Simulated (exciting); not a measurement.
SiS2, space group Ibam, S K edge of atom 1, with 2 Si at 2.13 Å (bent, 81°, site symmetry m); the tensor is averaged over the atoms equivalent by symmetry. Method: exciting, all-electron LAPW+lo, PBEsol, exchange and screened direct term (singlet BSE), 3×3×2 shifted k points, 49 conduction bands, |G+q| up to 3 bohr⁻¹, full RPA screening with nempty = 86, Lorentzian half width 0.45 eV.

```
S Si
1.0
    -2.78200    4.77250    2.77600
     2.78200   -4.77250    2.77600
     2.78200    4.77250   -2.77600
S Si
4 2
Cartesian
  1.1618 -1.1282 2.7760
  1.6202 5.9007 0.0000
  1.6202 3.6443 2.7760
  1.1618 1.1282 0.0000
  0.0000 0.0000 1.3880
  0.0000 0.0000 4.1640
```

Energy from the Kohn–Sham onset, core level to the lowest empty state found on the meshes used; scaled to the maximum of the polarisation mean:

```
E (eV)  curve 1  curve 2  curve 3
  -5.5     0.05     0.02     0.02
  -5.0     0.06     0.02     0.03
  -4.5     0.08     0.03     0.03
  -4.0     0.11     0.04     0.04
  -3.5     0.18     0.05     0.05
  -3.0     0.33     0.07     0.08
  -2.5     0.77     0.10     0.12
  -2.0     2.12     0.18     0.21
  -1.5     1.70     0.38     0.47
  -1.0     0.66     0.86     1.05
  -0.5     0.42     1.24     1.26
   0.0     0.44     1.05     0.88
   0.5     0.60     0.76     0.70
   1.0     0.87     0.54     0.46
   1.5     0.81     0.43     0.35
   2.0     0.50     0.36     0.32
   2.5     0.38     0.34     0.36
   3.0     0.32     0.34     0.38
   3.5     0.32     0.34     0.41
   4.0     0.35     0.40     0.50
   4.5     0.36     0.51     0.59
   5.0     0.33     0.47     0.49
   5.5     0.24     0.37     0.43
   6.0     0.22     0.40     0.35
   6.5     0.19     0.37     0.30
   7.0     0.21     0.37     0.31
   7.5     0.27     0.38     0.35
   8.0     0.29     0.32     0.29
   8.5     0.31     0.29     0.26
   9.0     0.30     0.24     0.22
   9.5     0.33     0.25     0.20
  10.0     0.33     0.25     0.20
  10.5     0.32     0.26     0.22
  11.0     0.28     0.26     0.27
  11.5     0.23     0.27     0.30
  12.0     0.24     0.30     0.32
  12.5     0.25     0.32     0.34
  13.0     0.27     0.31     0.32
  13.5     0.28     0.30     0.31
  14.0     0.26     0.26     0.29
  14.5     0.25     0.22     0.27
  15.0     0.24     0.20     0.26
  15.5     0.25     0.22     0.26
```

Q: The curves are the diagonal elements of Im ε for ε ∥ a, ∥ b and ∥ c. Which is which?

Curve 1: ε ∥ c, maxima -1.8 eV (2.47), 1.2 eV (0.92) and 9.9 eV (0.33). Curve 2: ε ∥ b, maxima -0.5 eV (1.25), 4.6 eV (0.51) and 5.9 eV (0.40); 2 lower ones aren't listed. Curve 3: ε ∥ a, maxima -0.6 eV (1.28), 4.4 eV (0.60) and 7.4 eV (0.35); 1 lower ones aren't listed. A K edge probes the empty p states along ε, which follow the bonds' lengths and directions.

Measured cost of this study's runs, whether or not they are used above (exciting, PBEsol, LAPW, SiS2, 6 atoms), all on 2 MPI ranks of Arm Neoverse V1, shared host:

| run | k-mesh | empty bands | runs | wall time |
| --- | --- | --- | --- | --- |
| SCF | 3×3×3 | – | 2 | 3.2 to 3.4 min each |
| core-level BSE | 3×3×2 | 49 | 1 | 35 min |

Each time is that of one step. Some steps read the files of earlier runs, which need not all be listed here.

[Banner, clock and machine lines of the logs are left out without a mark of their own.]

[Logs are printed without paths, hosts, clocks, repeated set-up lines and the standing remarks that a program may print on its own settings, such as how far it seeks lower states.]

[Hosts, paths, dates, database ids (printed as entryN), source tags and the programs' standing remarks are cut or masked in the printed files.]
